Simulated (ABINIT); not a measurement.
**AlP (P6_3mc): G0W0 in ABINIT against the plane-wave cutoff**

Wanted: the cheapest plane-wave cutoff that holds the gap of AlP (P6_3mc).

Calculated with ABINIT 10.8.3; LDA and many-body steps on it, plane waves.

## Step 1: Set-up

Symmetry: P6_3mc, No. 186, hexagonal system. The conventional cell has a = 3.863 Å, b = 3.863 Å, c = 6.341 Å, α = 90.00°, β = 90.00°, γ = 120.00°. Nearest to Al lie 4 P at 2.37 to 2.38 Å. Nearest to P lie 4 Al at 2.37 to 2.38 Å. Farther neighbours are not listed.

As a file:

```cif
data_structure
_symmetry_space_group_name_H-M 'P 1'
_symmetry_Int_Tables_number 1
_cell_length_a 3.8635
_cell_length_b 3.8635
_cell_length_c 6.3414
_cell_angle_alpha 90.000
_cell_angle_beta 90.000
_cell_angle_gamma 120.000
_cell_volume 81.97
loop_
_atom_site_label
_atom_site_type_symbol
_atom_site_fract_x
_atom_site_fract_y
_atom_site_fract_z
_atom_site_occupancy
Al1 Al 0.33333 0.66667 0.00007 1
Al2 Al 0.66667 0.33333 0.50007 1
P3 P 0.33333 0.66667 0.37493 1
P4 P 0.66667 0.33333 0.87493 1
```

The cell and positions are those that the Materials Project relaxed with its own functionals (PBE, PBE+U or r2SCAN), kept fixed. This is not the form that AlP usually takes at ambient conditions.

## Step 2: Empty states on the mesh, 3×3×2 mesh, 202 bands

This step: ABINIT 10.8.3; DFT, LDA, plane waves, norm-conserving pseudopotentials.

The sums over transitions need many empty states on a uniform mesh; this step solves for them.

Contents of run.abi:

```
acell 3*1.0 Angstrom
rprim 
  3.863482788917 0.000000000021 0.000000000000
  -1.931741394477 3.345874242275 0.000000000000
  0.000000000000 0.000000000000 6.341443150000
ntypat 2
znucl 13 15
natom 4
typat 1 1 2 2
xred 
  0.333333333333 0.666666666667 0.000069000000
  0.666666666667 0.333333333333 0.500069000000
  0.333333333333 0.666666666667 0.374931000000
  0.666666666667 0.333333333333 0.874931000000
pp_dirpath "pseudos"
pseudos "Al.upf, P.upf"
ecut 18
ngkpt 3 3 2
nshiftk 1
shiftk 0 0 0
kptopt 1
chksymbreak 0
irdden 1
istwfk *1
nband 202
prtvol 0
optdriver 6
gwr_task "HDIAGO"
paral_kgb 0
occopt 1
indata_prefix "in"
outdata_prefix "out"
tmpdata_prefix "tmp"
```

Launch:

```
OMP_NUM_THREADS=1 mpirun -n 4 abinit run.abi > log
```

Numbers of over 12 decimals in the logs are rounded to 6 here.

What it wrote:

```text
.Version 10.8.3 of ABINIT. v10.8.2 released Aug 2026.

 Symmetries : space group P6_3 m c (#186); Bravais hP (primitive hexag.)
[... echo of the input left out ...]
== DATASET  1 ==================================================================
-   mpi_nproc: 4, omp_nthreads: 1 (-1 if OMP is not activated)

--- !DatasetInfo
iteration_state: {dtset: 1, }
dimensions: {natom: 4, nkpt: 6, mband: 202, nsppol: 1, nspinor: 1, nspden: 1, mpw: 2040, }
cutoff_energies: {ecut:  18.0, pawecutdg:  -1.0, }
[...]
Indirect band gap semiconductor
 Fundamental gap:     2.102 (eV)
   VBM:     4.125 (eV) at k: [ 0.0000E+00,  0.0000E+00,  0.0000E+00]
   CBM:     6.227 (eV) at k: [ 3.3333E-01,  3.3333E-01,  0.0000E+00]
 Direct gap:         2.257 (eV) at k: [ 0.0000E+00,  0.0000E+00,  0.0000E+00]

== END DATASET(S) ==============================================================
================================================================================

 -outvars: echo values of variables after computation  --------
           etotal      0.0000000000E+00
            nband         202
             nkpt           6
          spgroup         186
 [... the other variables as echoed above ...]

 Calculation completed.
```

Elapsed: 13 s, on 4 MPI ranks of Arm Neoverse V2, shared host; peak memory 1.1 GiB.

This step gave:

```yaml
gap: 2.102 eV
k_of_the_valence_top: 0, 0, 0
k_of_the_conduction_bottom: 0.3333, 0.3333, 0
least_direct_gap: 2.257 eV
k_points_computed: 6
lowest_point_of_the_top_converged_band_above_the_valence_top: 89.5884 eV
```

On this mesh the gap is 2.102 eV.

The density comes from a self-consistent run that is not shown.

## Step 3: Empty states on the mesh, 3×3×2 mesh, 63 bands

Edit run.abi of step 2 so:

```diff
@@ -16,3 +16,3 @@
 pseudos "Al.upf, P.upf"
-ecut 18
+ecut 11
 ngkpt 3 3 2
@@ -24,3 +24,3 @@
 istwfk *1
-nband 202
+nband 63
 prtvol 0
```

What it wrote:

```text
[banner, memory and clock lines left out]
.Version 10.8.3 of ABINIT. v10.8.2 released Aug 2026.

 Symmetries : space group P6_3 m c (#186); Bravais hP (primitive hexag.)
[... echo of the input left out ...]
== DATASET  1 ==================================================================
-   mpi_nproc: 4, omp_nthreads: 1 (-1 if OMP is not activated)

--- !DatasetInfo
iteration_state: {dtset: 1, }
dimensions: {natom: 4, nkpt: 6, mband: 63, nsppol: 1, nspinor: 1, nspden: 1, mpw: 989, }
cutoff_energies: {ecut:  11.0, pawecutdg:  -1.0, }
[...]
Integrated=    1.6000E+01

 === KS gaps after direct diagonalization ===
 Indirect band gap semiconductor
 Fundamental gap:     2.117 (eV)
   VBM:     4.129 (eV) at k: [ 0.0000E+00,  0.0000E+00,  0.0000E+00]
   CBM:     6.247 (eV) at k: [ 3.3333E-01,  3.3333E-01,  0.0000E+00]
 Direct gap:         2.279 (eV) at k: [ 0.0000E+00,  0.0000E+00,  0.0000E+00]

== END DATASET(S) ==============================================================

 -outvars: echo values of variables after computation  --------
           etotal      0.0000000000E+00
            nband          63
             nkpt           6
          spgroup         186
 [... the other variables as echoed above ...]

 Calculation completed.
```

Elapsed: 3.4 s, on 4 MPI ranks; peak memory 0.37 GiB; 13 s of CPU time.

Numbers from this step:

```
gap                                                           : 2.117 eV
k of the valence top                                          : 0, 0, 0
k of the conduction bottom                                    : 0.3333, 0.3333, 0
least direct gap                                              : 2.279 eV
k points computed                                             : 6
lowest point of the top converged band, above the valence top : 30.80 eV
```

On this mesh the gap is 2.117 eV.

## Step 4: Empty states on the mesh, 3×3×2 mesh, 63 bands

Edit run.abi of step 3 so:

```diff
@@ -16,3 +16,3 @@
 pseudos "Al.upf, P.upf"
-ecut 11
+ecut 14
 ngkpt 3 3 2
```

What it wrote:

```text
[banner, memory and clock lines left out]
.Version 10.8.3 of ABINIT. v10.8.2 released Aug 2026.

 Symmetries : space group P6_3 m c (#186); Bravais hP (primitive hexag.)
[... echo of the input left out ...]
== DATASET  1 ==================================================================
-   mpi_nproc: 4, omp_nthreads: 1 (-1 if OMP is not activated)

--- !DatasetInfo
iteration_state: {dtset: 1, }
dimensions: {natom: 4, nkpt: 6, mband: 63, nsppol: 1, nspinor: 1, nspden: 1, mpw: 1404, }
cutoff_energies: {ecut:  14.0, pawecutdg:  -1.0, }
[...]
Integrated=    1.6000E+01

 === KS gaps after direct diagonalization ===
 Indirect band gap semiconductor
 Fundamental gap:     2.107 (eV)
   VBM:     4.127 (eV) at k: [ 0.0000E+00,  0.0000E+00,  0.0000E+00]
   CBM:     6.234 (eV) at k: [ 3.3333E-01,  3.3333E-01,  0.0000E+00]
 Direct gap:         2.259 (eV) at k: [ 0.0000E+00,  0.0000E+00,  0.0000E+00]

== END DATASET(S) ==============================================================

 -outvars: echo values of variables after computation  --------
           etotal      0.0000000000E+00
            nband          63
             nkpt           6
          spgroup         186
 [... the other variables as echoed above ...]

 Calculation completed.
```

Run time: 6.1 s. Hardware: 4 MPI ranks; peak memory 0.64 GiB.

Numbers from this step:

```
gap                                                           : 2.107 eV
k of the valence top                                          : 0, 0, 0
k of the conduction bottom                                    : 0.3333, 0.3333, 0
least direct gap                                              : 2.259 eV
k points computed                                             : 6
lowest point of the top converged band, above the valence top : 30.72 eV
```

On this mesh the gap is 2.107 eV.

## Step 5: Empty states on the mesh, 3×3×2 mesh, 59 bands

Edit run.abi of step 4 so:

```diff
@@ -16,3 +16,3 @@
 pseudos "Al.upf, P.upf"
-ecut 14
+ecut 22
 ngkpt 3 3 2
@@ -22,10 +22,10 @@
 chksymbreak 0
+iscf -2
 irdden 1
 istwfk *1
-nband 63
+nband 59
+nbdbuf 4
+tolwfr 1e-09
+nstep 60
 prtvol 0
-optdriver 6
-gwr_task "HDIAGO"
-paral_kgb 0
-occopt 1
 indata_prefix "in"
```

What it wrote:

```text
.Version 10.8.3 of ABINIT. v10.8.2 released Aug 2026.

 Symmetries : space group P6_3 m c (#186); Bravais hP (primitive hexag.)
[... echo of the input left out ...]
== DATASET  1 ==================================================================
-   mpi_nproc: 4, omp_nthreads: 1 (-1 if OMP is not activated)

--- !DatasetInfo
iteration_state: {dtset: 1, }
dimensions: {natom: 4, nkpt: 6, mband: 59, nsppol: 1, nspinor: 1, nspden: 1, mpw: 2750, }
cutoff_energies: {ecut:  22.0, pawecutdg:  -1.0, }
[...]
1.07672    1.07672    1.13355    1.13355    1.14662    1.14662    1.20319    1.24420
   1.24420    1.26190    1.32857    1.33470    1.33470    1.34533    1.34533    1.36307
   1.41182    1.41182    1.47459
 prteigrs : prtvol=0 or 1, do not print more k-points.

== END DATASET(S) ==============================================================
================================================================================

 -outvars: echo values of variables after computation  --------
            nband          59
             nkpt           6
          spgroup         186
 [... the other variables as echoed above ...]

 Calculation completed.
```

Wall time 7 s (4 MPI ranks); peak memory 0.25 GiB.

Numbers from this step:

```yaml
gap: 2.102 eV
k_of_the_valence_top: 0, 0, 0
k_of_the_conduction_bottom: 0.3333, 0.3333, 0
least_direct_gap: 2.256 eV
k_points_computed: 6
lowest_point_of_the_top_converged_band_above_the_valence_top: 30.68 eV
```

On this mesh the gap is 2.102 eV.

## Step 6: Screening, 3×3×2 mesh, 55 bands, screening to 106.1 eV

The RPA dielectric matrix is built and inverted for each q.

This step: RPA screening on LDA, plane waves, norm-conserving pseudopotentials.

Edit run.abi of step 5 so:

```diff
@@ -16,3 +16,3 @@
 pseudos "Al.upf, P.upf"
-ecut 22
+ecut 11
 ngkpt 3 3 2
@@ -22,10 +22,11 @@
 chksymbreak 0
-iscf -2
-irdden 1
 istwfk *1
-nband 59
-nbdbuf 4
-tolwfr 1e-09
-nstep 60
-prtvol 0
+occopt 1
+irdwfk 1
+optdriver 3
+nband 55
+ecuteps 3.9
+inclvkb 2
+awtr 1
+symchi 1
 indata_prefix "in"
```

What it wrote:

```text
.Version 10.8.3 of ABINIT. v10.8.2 released Aug 2026.

 Symmetries : space group P6_3 m c (#186); Bravais hP (primitive hexag.)
[... echo of the input left out ...]
== DATASET  1 ==================================================================
-   mpi_nproc: 4, omp_nthreads: 1 (-1 if OMP is not activated)

--- !DatasetInfo
iteration_state: {dtset: 1, }
dimensions: {natom: 4, nkpt: 6, mband: 55, nsppol: 1, nspinor: 1, nspden: 1, mpw: 989, }
cutoff_energies: {ecut:  11.0, pawecutdg:  -1.0, }
electrons: {nelect:   1.60000000E+01, charge:   0.00000000E+00, occopt:   1.00000000E+00, tsmear:   1.00000000E-02, }

 SCREENING: Calculation of the susceptibility and dielectric matrices

 Based on a program developped by R.W. Godby, V. Olevano, G. Onida, and L. Reining.
 Incorporated in ABINIT by V. Olevano, G.-M. Rignanese, and M. Torrent.
.Using double precision arithmetic ; gwpc =  8

[... cell and pseudopotentials left out ...]
--------------------------------------------------------------------------------

 ==== K-mesh for the wavefunctions ====
 Number of points in the irreducible wedge :     6
[... list of points left out ...]
 Together with 12 symmetry operations and time-reversal symmetry
 yields    18 points in the full Brillouin Zone.

 ==== Q-mesh for the screening function ====
 Number of points in the irreducible wedge :     6
[... list of points left out ...]
 Together with 12 symmetry operations and time-reversal symmetry
 yields    18 points in the full Brillouin Zone.

 setmesh: FFT mesh size selected  =    15x   15x   30
          total number of points  =         6750

 vcoul_init : cutoff-mode = AUXILIARY_FUNCTION
 q-points for optical limit:   1
     1)      0.000010    0.000020    0.000030

- screening: taking advantage of time-reversal symmetry
- Maximum band index for partially occupied states nbvw = 8
- Remaining bands to be divided among processors   nbcw = 47
- Number of bands treated by each node ~11

 Number of electrons calculated from density =   16.0000; Expected =   16.0000
 average of density, n =  0.028923
 r_s =    2.0209
 omega_plasma =   16.4051 [eV]

 calculating chi0 at frequencies [eV] :
  1    0.000000E+00    0.000000E+00
  2    0.000000E+00    1.640510E+01

--------------------------------------------------------------------------------
  q-point number  1        q = ( 0.000000, 0.000000, 0.000000) [r.l.u.]
--------------------------------------------------------------------------------
[... chi0 elements left out ...]
 For q-point:  0.000010 0.000020 0.000030
  dielectric constant =  11.7556
  dielectric constant without local fields =  13.4685

  Average fulfillment of the sum rule on Im[epsilon] for q-point    1 :     67.41  [%]
[... wings left out ...]
  q-point number  2        q = ( 0.333333, 0.000000, 0.000000) [r.l.u.]
--------------------------------------------------------------------------------
[... chi0 elements left out ...]
  Average fulfillment of the sum rule on Im[epsilon] for q-point    2 :     74.52  [%]

 [... 4 further q-points ...]
```

Wall time 2.8 s (4 MPI ranks); peak memory 0.08 GiB; 11 s of CPU time.

Numbers from this step:

```
ε∞ with local fields, on this mesh, along the program's q direction : 11.76
the same without local fields                                       : 13.47
plasma frequency                                                    : 16.41 eV
plane waves in the screening matrix                                 : 197
```

Local fields lower ε∞ by 13 %. On a Γ-centred mesh this coarse the value itself is usually too large, while a short band sum pulls it down.

## Step 7: 11 Ha

This step: G0W0 on LDA, plane waves, norm-conserving pseudopotentials.

Edit run.abi of step 6 so:

```diff
@@ -25,8 +25,17 @@
 irdwfk 1
-optdriver 3
+optdriver 4
 nband 55
+gwcalctyp 0
+ecutsigx 11
+symsigma 1
+nkptgw 2
+kptgw 
+  0.0000000000 0.0000000000 0.0000000000
+  0.3333333333 0.3333333333 0.0000000000
+bdgw 
+  7 10
+  6 11
 ecuteps 3.9
-inclvkb 2
-awtr 1
-symchi 1
+irdscr 1
+ppmodel 1
 indata_prefix "in"
```

What it wrote:

```text
.Version 10.8.3 of ABINIT. v10.8.2 released Aug 2026.

 Symmetries : space group P6_3 m c (#186); Bravais hP (primitive hexag.)
[... echo of the input left out ...]
== DATASET  1 ==================================================================
-   mpi_nproc: 4, omp_nthreads: 1 (-1 if OMP is not activated)

--- !DatasetInfo
iteration_state: {dtset: 1, }
dimensions: {natom: 4, nkpt: 6, mband: 55, nsppol: 1, nspinor: 1, nspden: 1, mpw: 989, }
cutoff_energies: {ecut:  11.0, pawecutdg:  -1.0, }
electrons: {nelect:   1.60000000E+01, charge:   0.00000000E+00, occopt:   1.00000000E+00, tsmear:   1.00000000E-02, }

 SIGMA: Calculation of the GW corrections

 Based on a program developped by R.W. Godby, V. Olevano, G. Onida, and L. Reining.
 Incorporated in ABINIT by V. Olevano, G.-M. Rignanese, and M. Torrent.
.Using double precision arithmetic ; gwpc =  8

[... cell and pseudopotentials left out ...]
--------------------------------------------------------------------------------

 ==== K-mesh for the wavefunctions ====
 Number of points in the irreducible wedge :     6
[... list of points left out ...]
 Together with 12 symmetry operations and time-reversal symmetry
 yields    18 points in the full Brillouin Zone.

 ==== Q-mesh for screening function ====
 Number of points in the irreducible wedge :     6
[... list of points left out ...]
 Together with 12 symmetry operations and time-reversal symmetry
 yields    18 points in the full Brillouin Zone.

 vcoul_init : cutoff-mode = AUXILIARY_FUNCTION
 q-points for optical limit:   1
     1)      0.000010    0.000020    0.000030
 setmesh: FFT mesh size selected  =    20x   20x   36
          total number of points  =        14400

 Number of electrons calculated from density =   16.0000; Expected =   16.0000
 average of density, n =  0.028923
 r_s =    2.0209
 omega_plasma =   16.4051 [eV]

 === KS Band Gaps ===
  >>>> For spin  1
   Minimum direct gap =   2.2788 [eV], located at k-point      :   0.0000  0.0000  0.0000
   Fundamental gap    =   2.1173 [eV], Top of valence bands at :   0.0000  0.0000  0.0000
                                       Bottom of conduction at :   0.3333  0.3333  0.0000
 SIGMA fundamental parameters:
 PLASMON POLE MODEL  1
 number of plane-waves for SigmaX                  989
 number of plane-waves for SigmaC and W            197
 number of plane-waves for wavefunctions           989
 number of bands                                    55
 number of independent spin polarizations            1
 number of spinorial components                      1
 number of k-points in IBZ                           6
 number of q-points in IBZ                           6
 number of symmetry operations                      12
 number of k-points in BZ                           18
 number of q-points in BZ                           18
 number of frequencies for dSigma/dE                 9
 frequency step for dSigma/dE [eV]                0.25
 number of omega for Sigma on real axis              0
 max omega for Sigma on real axis  [eV]           0.00
 zcut for avoiding poles [eV]                     0.10

 EPSILON^-1 parameters (SCR file):
 dimension of the eps^-1 matrix on file            197
 dimension of the eps^-1 matrix used               197
 number of plane-waves for wavefunctions           989
 number of bands                                    55
 number of q-points in IBZ                           6
 number of frequencies                               2
 number of real frequencies                          1
 number of imag frequencies                          1

 matrix elements of self-energy operator (all in [eV])

 Perturbative Calculation

--- !SelfEnergy_ee
iteration_state: {dtset: 1, }
kpoint     : [   0.000,    0.000,    0.000, ]
spin       : 1
KS_gap     :    2.279
QP_gap     :    3.184
Delta_QP_KS:    0.905
data: !SigmaeeData |
     Band     E0 <VxcDFT>   SigX SigC(E0)      Z dSigC/dE  Sig(E)    E-E0       E
        7   4.129 -11.863 -14.120   2.012   0.771  -0.296 -12.052  -0.190   3.940
        8   4.129 -11.863 -14.120   2.012   0.771  -0.296 -12.052  -0.190   3.940
        9   6.408  -9.601  -5.098  -3.595   0.788  -0.269  -8.885   0.716   7.124
       10   7.190 -10.175  -5.499  -3.769   0.784  -0.275  -9.463   0.712   7.902

--- !SelfEnergy_ee
iteration_state: {dtset: 1, }
kpoint     : [   0.333,    0.333,    0.000, ]
spin       : 1
KS_gap     :    4.572
QP_gap     :    5.448
Delta_QP_KS:    0.877
data: !SigmaeeData |
     Band     E0 <VxcDFT>   SigX SigC(E0)      Z dSigC/dE  Sig(E)    E-E0       E
        6   1.508 -10.567 -13.356   2.429   0.763  -0.310 -10.841  -0.275   1.233
        7   1.508 -10.567 -13.356   2.429   0.763  -0.310 -10.841  -0.275   1.233
        8   1.675 -10.641 -13.432   2.389   0.764  -0.309 -10.948  -0.307   1.368
        9   6.247  -8.280  -4.193  -3.376   0.800  -0.250  -7.711   0.569   6.816
       10  10.158 -10.699  -5.460  -4.158   0.767  -0.304  -9.870   0.829  10.987
       11  10.158 -10.699  -5.460  -4.158   0.767  -0.304  -9.870   0.829  10.987

== END DATASET(S) ==============================================================
================================================================================

 -outvars: echo values of variables after computation  --------
           etotal      0.0000000000E+00
            nband          55
             nkpt           6
          spgroup         186
 [... the other variables as echoed above ...]

 Calculation completed.
```

Run time: 3.3 s. Hardware: 4 MPI ranks; peak memory 0.33 GiB; 13 s of CPU time.

This step gave:

| Item | Value |
| --- | --- |
| G0W0 gap on the points computed | 2.876 eV |
| starting gap on the mesh | 2.117 eV |
| k of the valence top | 0, 0, 0 |
| k of the conduction bottom | 0.3333, 0.3333, 0 |
| Z at the valence top | 0.771 |
| Z at the conduction bottom | 0.8 |
| least direct G0W0 gap on the computed points | 3.184 eV |

(Continued in part 2 of 2.)

[Paths, hosts, dates, memory and timing lines, banners, echoed tables and standing remarks are left out of the program output.]

[Logs are printed without paths, hosts, clocks, repeated set-up lines and the standing remarks that a program may print on its own settings, such as how far it seeks lower states.]

[Runs of the session that timed out or met a known fault of the program may be left out.]

[Hosts, paths, dates, database ids (printed as entryN), source tags and the programs' standing remarks are cut or masked in the printed files.]

[G0W0 gaps are taken among the corrected bands and points alone; a level outside them can change the order at an edge.]

[Where the unnamed code stands beside ABINIT at settings called matched, ABINIT's density can come from a denser mesh and the files from another edition; pairs whose starting gaps differed by over 0.03 eV were left out, so agreement reads better than it is.]
